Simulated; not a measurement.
# Preparing CaC2 (C2/m) as a host crystal

Aim: the runs on the perfect crystal CaC2 (C2/m) that a defect calculation needs first.

Calculated with an electronic-structure code; plane-wave PAW DFT, PBEsol; single point of the host's primitive cell on a dense mesh, in the first sound run; inputs show where later runs differ.

This is a report of a sequence of runs, with most program output left out.

## 1. The structure

The structure is monoclinic, space group C2/m (No. 12). The conventional cell has a = 7.071 Å, b = 3.778 Å, c = 7.345 Å, α = 90.00°, β = 106.87°, γ = 90.00°. Nearest to Ca lie 9 C at 2.54 to 2.89 Å. Nearest to C lie 1 C at 1.26 Å and 4 Ca at 2.58 to 2.73 Å. Nearest to C lie 1 C at 1.26 Å and 5 Ca at 2.54 to 2.89 Å. Farther neighbours are not listed.

## 2. Primitive cell on a dense mesh

A dense mesh gives the host's converged energy, against which the supercell's sampling is tested.

Input file dense/input.yaml:

```yaml
crystal:
  lattice:
    - [3.5354042139, -1.8888278909, 0.001531134]
    - [3.5354042139, 1.8888278909, 0.001531134]
    - [-2.134912464, 0.0, 7.0281280604]
  atoms:
    - { symbol: Ca, position: [0.7992875484, 0.7992875484, 0.7533820612] }
    - { symbol: Ca, position: [0.2007124516, 0.2007124516, 0.2466179388] }
    - { symbol: C, position: [0.0802550181, 0.0802550181, 0.5653837731] }
    - { symbol: C, position: [0.9197449819, 0.9197449819, 0.4346162269] }
    - { symbol: C, position: [0.4508750208, 0.4508750208, 0.058982712] }
    - { symbol: C, position: [0.5491249792, 0.5491249792, 0.941017288] }
basis:
  ecutwfc: 520
  xc_grid: 2
hamiltonian:
  xc: pbesol
kpoints:
  mp_grid: { grid: [8, 8, 4] }
scf:
  occupations: { method: fermi_dirac, width: 0.01 }
  max_iter: 80
```

Started as:

```bash
> dft run input.yaml --threads 4 --pin off --max-ram 7536MiB --backend cpu --events-out ev --progress --plain --runs-dir out
```

Wall time 1.9 s (4 threads of Intel Xeon 6975P-C (Granite Rapids), shared host); peak memory 0.53 GiB.

## 3. Self-consistent run

This step: plane-wave PAW DFT, PBEsol; single point of the defect-free supercell, a test of its k-points.

System of this step: CaC2 (C2/m). The cell holds 48 atoms: 16 Ca and 32 C. Cell: a = 12.181 Å, b = 9.385 Å, c = 12.181 Å, α = 99.2°, β = 143.9°, γ = 95.2°.

Input file pristine.sampling/input.yaml:

```yaml
crystal:
  lattice:
    - [-9.2057208918, 3.7776557817, 7.0250657923]
    - [4.9358959638, -3.7776557817, 7.0311903284]
    - [9.2057208918, 3.7776557817, -7.0250657923]
  atoms:
    - { symbol: Ca, position: [0.1266910306, 0.0263348048, 0.3996437742] }
    - { symbol: Ca, position: [0.1266910306, 0.5263348048, 0.8996437742] }
    - { symbol: Ca, position: [0.3766910306, 0.2763348048, 0.8996437742] }
    - { symbol: Ca, position: [0.3766910306, 0.7763348048, 0.3996437742] }
    - { symbol: Ca, position: [0.6266910306, 0.0263348048, 0.8996437742] }
    - { symbol: Ca, position: [0.6266910306, 0.5263348048, 0.3996437742] }
    - { symbol: Ca, position: [0.8766910306, 0.2763348048, 0.3996437742] }
    - { symbol: Ca, position: [0.8766910306, 0.7763348048, 0.8996437742] }
[... 36 atom lines left out ...]
    - { symbol: C, position: [0.720508644, 0.4950711336, 0.2745624896] }
    - { symbol: C, position: [0.720508644, 0.9950711336, 0.7745624896] }
    - { symbol: C, position: [0.970508644, 0.2450711336, 0.2745624896] }
    - { symbol: C, position: [0.970508644, 0.7450711336, 0.7745624896] }
basis:
  ecutwfc: 520
  xc_grid: 2
hamiltonian:
  xc: pbesol
kpoints:
  mp_grid: { grid: [1, 1, 1] }
scf:
  occupations: { method: fermi_dirac, width: 0.01 }
  max_iter: 80
```

Elapsed: 2 s, on 4 threads; peak memory 1.1 GiB; 7.1 s of CPU time.

Numbers from this step:

```
energy over dense mesh : 0.009035 eV/atom
```

## 4. Defect free supercell relaxed from its symmetric sites

This cell, the one that will hold the defects, is built from the relaxed host. Its coarser k-points can move the atoms a little, so it is relaxed from the symmetric sites, as the reference for the test of stability.

This step: plane-wave PAW DFT, PBEsol; relaxation of the defect-free supercell from its symmetric sites.

pristine.symmetric/input.yaml, as its differences from pristine.sampling/input.yaml of step 3:

```diff
@@ -64 +64,12 @@
   max_iter: 80
+output:
+  forces: true
+relax:
+  f_tol: 0.01
+  max_steps: 60
+  escape_saddle: false
+checkpoint:
+  write: "../pristine.symmetric.run"
+  compress: false
+  write_wavefunctions: false
+  write_every: 100000
```

The job ended after 6.3 s (4 threads; peak memory 1.1 GiB; 22 s of CPU time).

Step by step:

```csv
step,energy less that of the first step (eV),largest force component (eV/Å)
1,0.0000,0.0435
2,0.0026,0.0750
3,-0.0026,0.0072
```

Relaxation step 2 was tried and not accepted.

The run keeps the 32 symmetry operations that it works with, so distortions that break them were not tested.

First to last step the energy falls by 0.003 eV; the largest move, 0.007 Å, is that of Ca12 and 15 other atoms alike.

## 5. Defect free supercell relaxed from displaced atoms

This step: plane-wave PAW DFT, PBEsol; relaxation of the defect-free supercell from random displacements, a test of the host's stability.

pristine.rattled/input.yaml, as its differences from pristine.symmetric/input.yaml of step 4:

```diff
@@ -68,6 +68,6 @@
   f_tol: 0.01
-  max_steps: 60
-  escape_saddle: false
+  max_steps: 120
+  random_displacement: { amplitude: 0.08, seed: 57 }
 checkpoint:
-  write: "../pristine.symmetric.run"
+  write: "../pristine.rattled.run"
   compress: false
```

It took 10 s on 4 threads; peak memory 1.1 GiB.

Step by step:

```csv
step,energy less that of the first step (eV),largest force component (eV/Å)
1,0.0000,9.5334
2,-4.6039,1.7821
3,-5.2919,0.0239
4,-5.2919,0.0240
5,-5.2925,0.0017
```

The relaxation ends 110 meV an atom lower than the displaced start, with a largest force component of 0.0017 eV/Å.

## 6. What came out

```
supercell relaxed in its symmetry less the displaced and relaxed one : 0.000 eV
energy an atom at the zone centre alone less that on the dense mesh  : 0.009 eV
```

**Reading.** Step 5: The energy fell by 5.293 eV from the randomly displaced start; against the sites as typed, Ca7 ends farthest off, by 0.01 Å, once the mean shift is taken out. The displaced cell ends within 0.01 eV of the symmetric one relaxed in its symmetry, so no lower structure shows in this supercell. All at zero temperature.

[Logs are printed without paths, hosts, clocks, repeated set-up lines and the standing remarks that a program may print on its own settings, such as how far it seeks lower states.]

[Hosts, paths, dates, database ids (printed as entryN), source tags and the programs' standing remarks are cut or masked in the printed files.]

[Runs of the host that timed out are not shown.]

[For some hosts the program warned that the k-mesh of the response run may be too coarse for force constants and the static dielectric constant; such warnings are not always shown.]
